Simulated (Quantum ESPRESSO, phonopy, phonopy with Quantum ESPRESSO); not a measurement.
# LiBr (Fm-3m): phonons against volume, part 2 of 2

Wanted: mode Grüneisen parameters of LiBr and a free-energy fit over volumes.

Measurements to reproduce:
- volume expansion coefficient 149.4 1e-6/K and heat capacity C_P per formula unit 48.9 J/mol/K near room temperature (given in “High-Throughput Prediction of Finite-Temperature Properties using the Quasi-Harmonic Approximation”, 2016, arXiv:1603.06924)
- volume expansion coefficient 146.7 1e-6/K near room temperature (given in “Descriptors for thermal expansion in solids”, 2017, arXiv:1701.03966)

Quantum ESPRESSO 7.5; DFT LDA, scalar-relativistic, plane waves, GBRV ultrasoft pseudopotentials.

So far. Step 16 (Lattice dynamics at this volume, V/V0 0.98): The time given is that of the 2 pw.x runs on displaced cells behind this step. Step 17 (Ground state at this cell, V/V0 1.04): The run ends at a pressure of -1.25 GPa.

### 18. Born charges and dielectric tensor

File ph.in:

```
phonons
 &inputph
    prefix='x',
    outdir='./tmp',
    fildyn='x.dyn',
    tr2_ph=1.0d-18,
    epsil=.true.,
 /
0.000000000 0.000000000 0.000000000
```

File scf.in:

```
 &control
    calculation='scf',
    prefix='x',
    outdir='./tmp',
    pseudo_dir='./pseudo',
    tprnfor=.true.,
    tstress=.true.,
 /
 &system
    ibrav=0,
    nat=2,
    ntyp=2,
    ecutwfc=34.0,
    ecutrho=204.0,
    occupations='fixed',
    nbnd=7,
 /
 &electrons
    conv_thr=1.0d-12,
    mixing_beta=0.7,
    electron_maxstep=100,
 /
ATOMIC_SPECIES
 Li      6.9400  Li.upf
 Br     79.9040  Br.upf
CELL_PARAMETERS angstrom
     0.000000000    2.689503390    2.689503390
     2.689503390    0.000000000    2.689503390
     2.689503390    2.689503390    0.000000000
ATOMIC_POSITIONS crystal
 Li     0.000000000   0.000000000   0.000000000
 Br     0.500000000   0.500000000   0.500000000
K_POINTS automatic
 8 8 8 0 0 0
```

The run is started by

```
> OMP_NUM_THREADS=1 mpirun -n 8 ph.x -nk 8 -in ph.in > ph.out
```

Elapsed: 18 s, on 8 MPI ranks of Arm Neoverse V1, shared host.

ε∞:

```
3.62 0.00 0.00
0.00 3.62 0.00
0.00 0.00 3.62
```

The Born charges sum to zero within 0.031 e; the rest is removed before use. Acoustic frequencies in this log differ from zero by the error of the sum rule, which ph.x does not impose.

### 19. Forces on a displaced cell

System of this step: LiBr. The cell holds 54 atoms: 27 Li and 27 Br. Cell: a = 11.411 Å, b = 11.411 Å, c = 11.411 Å, α = 60.0°, β = 60.0°, γ = 60.0°. It derives from LiBr, repeated 3×3×3.

File disp-00001.in:

```
 &control
    calculation='scf',
    prefix='x',
    outdir='./tmp',
    pseudo_dir='./pseudo',
    tprnfor=.true.,
    disk_io='none',
 /
 &system
    ibrav=0,
    nat=54,
    ntyp=2,
    ecutwfc=34.0,
    ecutrho=204.0,
    occupations='fixed',
    nbnd=137,
 /
 &electrons
    conv_thr=1.0d-11,
    mixing_beta=0.7,
    electron_maxstep=100,
 /
ATOMIC_SPECIES
 Li      6.9400  Li.upf
 Br     79.9040  Br.upf
CELL_PARAMETERS angstrom
     0.000000000    8.068510171    8.068510171
     8.068510171    0.000000000    8.068510171
     8.068510171    8.068510171    0.000000000
ATOMIC_POSITIONS crystal
 Li     0.001752757   0.000000000   0.000000000
 Li     0.333333333   0.000000000   0.000000000
 Li     0.666666667   0.000000000   0.000000000
 Li     0.000000000   0.333333333   0.000000000
 Li     0.333333333   0.333333333   0.000000000
 Li     0.666666667   0.333333333   0.000000000
 Li     0.000000000   0.666666667   0.000000000
 Li     0.333333333   0.666666667   0.000000000
[... 42 atom lines left out ...]
 Br     0.833333333   0.500000000   0.833333333
 Br     0.166666667   0.833333333   0.833333333
 Br     0.500000000   0.833333333   0.833333333
 Br     0.833333333   0.833333333   0.833333333
K_POINTS automatic
 2 2 2 0 0 0
```

The run is started by

```
> OMP_NUM_THREADS=1 mpirun -n 4 pw.x -nk 4 -in disp-00001.in > disp-00001.out
```

Elapsed: 11 min, on 4 MPI ranks; 45 min of CPU time.

### 20. Phonons, V/V0 1.04

This step: DFT LDA, scalar-relativistic, plane waves, GBRV ultrasoft pseudopotentials (phonopy with Quantum ESPRESSO 4.10.0 / 7.5).

Wall time 11 min (8 threads).

No mode is imaginary beyond numerical noise along the path. The highest zone-centre mode (no LO–TO term) moved by -12.2 % for a volume change of +4.0 %.

The time given is that of the 2 pw.x runs on displaced cells behind this step.

### 21. Self-consistent run, V/V0 1.06

This step: DFT LDA, scalar-relativistic, plane waves, GBRV ultrasoft pseudopotentials (Quantum ESPRESSO 7.5).

System of this step: LiBr. It takes space group Fm-3m (No. 225, cubic). The conventional cell has a = 5.413 Å, b = 5.413 Å, c = 5.413 Å, α = 90.00°, β = 90.00°, γ = 90.00°. Li has 6 Br at 2.71 Å nearest. Br has 6 Li at 2.71 Å nearest. Farther neighbours and most contacts between anions are not listed.

Edit scf.in of step 18 so:

```diff
@@ -26,5 +26,5 @@
 CELL_PARAMETERS angstrom
-     0.000000000    2.689503390    2.689503390
-     2.689503390    0.000000000    2.689503390
-     2.689503390    2.689503390    0.000000000
+     0.000000000    2.706634447    2.706634447
+     2.706634447    0.000000000    2.706634447
+     2.706634447    2.706634447    0.000000000
 ATOMIC_POSITIONS crystal
```

The run is started by

```
> OMP_NUM_THREADS=1 mpirun -n 8 pw.x -nk 8 -in scf.in > scf.out
```

Wall time 2.2 s (8 MPI ranks).

The run ends at a pressure of -1.76 GPa.

### 22. Zone-centre response

ph.in is that of step 18.

scf.in is that of step 21.

The run is started by

```
> OMP_NUM_THREADS=1 mpirun -n 8 ph.x -nk 8 -in ph.in > ph.out
```

The job ended after 18 s (8 MPI ranks).

The Born charges sum to zero within 0.031 e; the rest is removed before use. Acoustic frequencies in this log differ from zero by the error of the sum rule, which ph.x does not impose.

### 23. A displaced supercell

System of this step: LiBr. The cell holds 54 atoms: 27 Li and 27 Br. Cell: a = 11.483 Å, b = 11.483 Å, c = 11.483 Å, α = 60.0°, β = 60.0°, γ = 60.0°. It derives from LiBr, repeated 3×3×3.

Edit disp-00001.in of step 19 so:

```diff
@@ -26,7 +26,7 @@
 CELL_PARAMETERS angstrom
-     0.000000000    8.068510171    8.068510171
-     8.068510171    0.000000000    8.068510171
-     8.068510171    8.068510171    0.000000000
+     0.000000000    8.119903341    8.119903341
+     8.119903341    0.000000000    8.119903341
+     8.119903341    8.119903341    0.000000000
 ATOMIC_POSITIONS crystal
- Li     0.001752757   0.000000000   0.000000000
+ Li     0.001741663   0.000000000   0.000000000
  Li     0.333333333   0.000000000   0.000000000
```

The run is started by

```
> OMP_NUM_THREADS=1 mpirun -n 4 pw.x -nk 4 -in disp-00001.in > disp-00001.out
```

Wall time 11 min (4 MPI ranks).

### 24. Phonons, V/V0 1.06

This step: DFT LDA, scalar-relativistic, plane waves, GBRV ultrasoft pseudopotentials (phonopy with Quantum ESPRESSO 4.10.0 / 7.5).

Wall time 11 min (8 threads); 89 min of CPU time.

No mode is imaginary beyond numerical noise along the path. The highest zone-centre mode (no LO–TO term) moved by -18.2 % for a volume change of +6.0 %.

The time given is that of the 2 pw.x runs on displaced cells behind this step.

### 25. Self-consistent run, V/V0 1.085

This step: DFT LDA, scalar-relativistic, plane waves, GBRV ultrasoft pseudopotentials (Quantum ESPRESSO 7.5).

System of this step: LiBr. The structure is cubic, space group Fm-3m (No. 225). The conventional cell has a = 5.455 Å, b = 5.455 Å, c = 5.455 Å, α = 90.00°, β = 90.00°, γ = 90.00°. Li has 6 Br at 2.73 Å nearest. Br has 6 Li at 2.73 Å nearest. Farther neighbours and most contacts between anions are not listed.

Edit scf.in of step 22 so:

```diff
@@ -26,5 +26,5 @@
 CELL_PARAMETERS angstrom
-     0.000000000    2.706634447    2.706634447
-     2.706634447    0.000000000    2.706634447
-     2.706634447    2.706634447    0.000000000
+     0.000000000    2.727747893    2.727747893
+     2.727747893    0.000000000    2.727747893
+     2.727747893    2.727747893    0.000000000
 ATOMIC_POSITIONS crystal
```

The run is started by

```
> OMP_NUM_THREADS=1 mpirun -n 8 pw.x -nk 8 -in scf.in > scf.out
```

Wall time 1.9 s (8 MPI ranks); 15 s of CPU time.

The run ends at a pressure of -2.33 GPa.

### 26. Born charges and dielectric tensor

ph.in is that of step 22.

scf.in is that of step 25.

The run is started by

```
> OMP_NUM_THREADS=1 mpirun -n 8 ph.x -nk 8 -in ph.in > ph.out
```

It took 18 s on 8 MPI ranks; 2.4 min of CPU time.

The Born charges sum to zero within 0.031 e; the rest is removed before use. Acoustic frequencies in this log differ from zero by the error of the sum rule, which ph.x does not impose.

### 27. A displaced supercell

System of this step: LiBr. The cell holds 54 atoms: 27 Li and 27 Br. Its edges and angles: a = 11.573 Å, b = 11.573 Å, c = 11.573 Å, α = 60.0°, β = 60.0°, γ = 60.0°. It derives from LiBr, repeated 3×3×3.

Edit disp-00001.in of step 23 so:

```diff
@@ -26,7 +26,7 @@
 CELL_PARAMETERS angstrom
-     0.000000000    8.119903341    8.119903341
-     8.119903341    0.000000000    8.119903341
-     8.119903341    8.119903341    0.000000000
+     0.000000000    8.183243680    8.183243680
+     8.183243680    0.000000000    8.183243680
+     8.183243680    8.183243680    0.000000000
 ATOMIC_POSITIONS crystal
- Li     0.001741663   0.000000000   0.000000000
+ Li     0.001728182   0.000000000   0.000000000
  Li     0.333333333   0.000000000   0.000000000
```

The run is started by

```
> OMP_NUM_THREADS=1 mpirun -n 4 pw.x -nk 4 -in disp-00001.in > disp-00001.out
```

The job ended after 11 min (4 MPI ranks).

### 28. Phonons, V/V0 1.085

This step: DFT LDA, scalar-relativistic, plane waves, GBRV ultrasoft pseudopotentials (phonopy with Quantum ESPRESSO 4.10.0 / 7.5).

It took 11 min on 8 threads.

Phonopy, LO-TO term from ph.x's tensors. The phonon branches at the labelled points (cm⁻¹):

```csv
point,branch 1,branch 2,branch 3,branch 4,branch 5,branch 6
Γ,0,0,0,146,146,324
halfway,54,54,88,164,164,277
X,78,78,105,127,139,139
halfway,78,85,107,135,146,163
U,76,97,103,157,162,214
jump to K,76,97,103,157,162,214
halfway,51,62,92,153,180,317
Γ,0,0,0,146,146,324
halfway,45,45,84,158,158,335
L,63,63,117,182,182,348
halfway,70,83,111,174,175,285
W,85,97,97,161,161,211
halfway,83,85,106,142,152,178
X,78,78,105,127,139,139
```

No mode is imaginary beyond numerical noise along the path. The highest zone-centre mode (no LO–TO term) moved by -25.7 % for a volume change of +8.5 %.

The time given is that of the 2 pw.x runs on displaced cells behind this step.

### 29. Mode Grüneisen parameters

This step: DFT LDA, scalar-relativistic, plane waves, GBRV ultrasoft pseudopotentials (phonopy 4.10.0).

Numbers from this step:

```
share of modes with a negative Grüneisen parameter : 0
```

Mean Grüneisen, by row:

```csv
T (K),heat-capacity-weighted mean,root mean square
50,1.561,1.681
100,1.748,1.886
200,1.809,1.949
300,1.816,1.957
500,1.819,1.959
800,1.819,1.96
```

The mean mode Grueneisen parameter by wavenumber:

```csv
wavenumber (cm⁻¹),mean mode Grueneisen parameter
6,-
19,1.25
44,1.5
56,1.59
81,1.59
94,1.29
106,1.08
131,1.42
144,-
156,-
181,-
193,3.1
218,2.47
231,2.33
243,1.97
268,1.64
281,1.48
293,1.35
318,1.17
331,1.09
356,0.99
368,0.948
```

Volume series, by row:

```csv
V/V0,V (Å³/atom),pressure (GPa),E - E0 (meV/atom),gap (eV),zero-point energy (meV/atom),lowest on the path (cm⁻¹),highest at Gamma without the LO-TO term (cm⁻¹)
0.98,18.33,0.661,0.937,5.257,32.06,0,209.6
1,18.71,-0.045,0,5.149,30.86,0,197.3
1.02,19.08,-0.68,0.685,5.048,29.73,0,185.3
1.04,19.45,-1.249,2.744,4.951,28.59,0,173.2
1.06,19.83,-1.761,6.042,4.86,27.5,0,161.4
1.085,20.3,-2.326,11.82,4.752,26.14,0,146.5
```

Table of optical frequency at Gamma without the LO-TO term, mode 4 by V/V0:

```csv
V/V0,"optical frequency at Gamma without the LO-TO term, mode 4 (cm⁻¹)"
0.9800,210
1.0000,197
1.0200,185
1.0400,173
1.0600,161
1.0850,147
```

Grüneisen at points, by row:

```csv
point,branch,frequency (cm⁻¹),mode Grüneisen parameter
Γ,4,197.3,3.08
Γ,6,350.8,1
X,1,81.1,0.42
X,3,108.5,0.29
X,4,187.8,3.74
X,5,192.2,3.3
U,1,85.3,1.3
U,2,108.4,1.29
U,4,206.4,2.68
U,5,208.5,2.99
U,6,250.1,1.87
K,1,85.3,1.3
K,2,108.4,1.29
K,4,206.4,2.68
K,5,208.5,2.99
K,6,250.1,1.87
L,1,78.3,2.36
L,3,132.2,1.5
L,4,220.7,2.17
L,6,374.2,0.92
W,1,99,1.85
W,2,103.2,0.56
W,4,210.6,2.88
W,6,245.6,1.78
```

### 30. Free-energy fit

This step gave:

```
volume expansion coefficient at 300 K : 161.2 1e-6/K
isothermal bulk modulus at 300 K      : 25.07 GPa
C_P at 300 K                          : 25.95 J/mol-atom/K
Grüneisen parameter at 300 K          : 2.016
```

Table of energy (each curve on its own zero) by volume; values in meV/atom:

```csv
volume (Å³/atom),static,F at 0 K,F at 300 K,F at 600 K
18.332,0.94,3.85,8.74,15.9
18.706,0,1.72,4.77,9.16
19.080,0.69,1.26,2.47,4.14
19.454,2.74,2.19,1.43,0.25
19.828,6.04,4.4,1.59,-2.49
20.296,11.8,8.81,3.23,-4.7
```

Phonopy-qha, vinet fit of F(V) at each temperature; no electronic free energy. Qha vinet, by row:

```csv
T (K),fitted volume (Å³/atom),alpha_V (1e-6/K),B_T (GPa),C_P (J/mol-atom/K),Grueneisen
75,19.05,62.87,31.33,13.12,1.726
100,19.09,83.48,30.85,16.61,1.806
125,19.13,99.05,30.29,19.09,1.853
150,19.18,111,29.67,20.86,1.884
175,19.24,120.8,29.01,22.17,1.907
200,19.3,129.3,28.31,23.18,1.928
225,19.36,137.2,27.56,24.01,1.948
250,19.43,144.9,26.77,24.72,1.969
275,19.5,152.8,25.94,25.35,1.992
300,19.58,161.2,25.07,25.95,2.016
325,19.66,170.2,24.15,26.54,2.043
350,19.75,180.3,23.18,27.14,2.072
375,19.84,191.6,22.17,27.78,2.104
400,19.94,204.6,21.1,28.48,2.14
425,20.04,219.8,19.99,29.27,2.179
```

Volume expansion coefficient, phonopy-qha, Vinet against temperature:

```csv
temperature (K),"volume expansion coefficient, phonopy-qha, Vinet (1e-6/K)"
75,62.9
100,83.5
125,99.0
150,111
175,121
200,129
225,137
250,145
275,153
300,161
325,170
350,180
375,192
400,205
425,220
```

The fit gives a volume expansion of 161 × 10⁻⁶/K at 300 K.

### 31. Results

```yaml
volume_expansion_coefficient_at_300_k: 161.2 1e-6/K
isothermal_bulk_modulus_at_300_k: 25.07 GPa
c_p_at_300_k: 25.95 J/mol-atom/K
grueneisen_parameter_at_300_k: 2.016
mean_mode_grueneisen_parameter_at_300_k: 1.82
```

What this shows: Near room temperature LiBr expands by 161 × 10⁻⁶/K in volume by LDA, with C_P = 25.9 J/(mol K) per mole of atoms and B_T = 25.1 GPa. The table stops at 425 K because beyond it the fitted volume comes within 1 % of the largest computed cell, where the fit loses its support. C_P at room temperature is 104 % of the classical 3R an atom. A measured volume expansion coefficient near room temperature is 149.4 1e-6/K (arXiv:1603.06924); the calculated 161 1e-6/K differs by +8 %. A measured heat capacity per formula unit near room temperature is 48.9 J/mol/K (arXiv:1603.06924); the calculated 51.9 J/mol/K differs by +6 %. The heat-capacity-weighted Grüneisen parameter goes from 1.56 at 50 K to 1.82 at 800 K. Weighting γ by the density of states and each mode's heat capacity at 300 K, modes below 130 cm⁻¹ give about 40 % of the sum of γC that drives the expansion, those up to 250 cm⁻¹ 51 % and the rest 9 %. Among the labelled points γ is largest for branch 4 at X (188 cm⁻¹, 3.7) and smallest for branch 3 at X (108 cm⁻¹, 0.29). The supercell is 9.4 Å across at its narrowest and was not tested against a larger one: only its own wavevectors are exact, and acoustic branches between them, with the entropy at low temperature, can be off.

[Logs are printed without paths, hosts, clocks, repeated set-up lines and the standing remarks that a program may print on its own settings, such as how far it seeks lower states.]

[Hosts, paths, dates, database ids (printed as entryN), source tags and the programs' standing remarks are cut or masked in the printed files.]

[A step with changed settings may run another functional than the one named; its input shows which.]

[Of the runs on displaced cells, only some may be shown.]
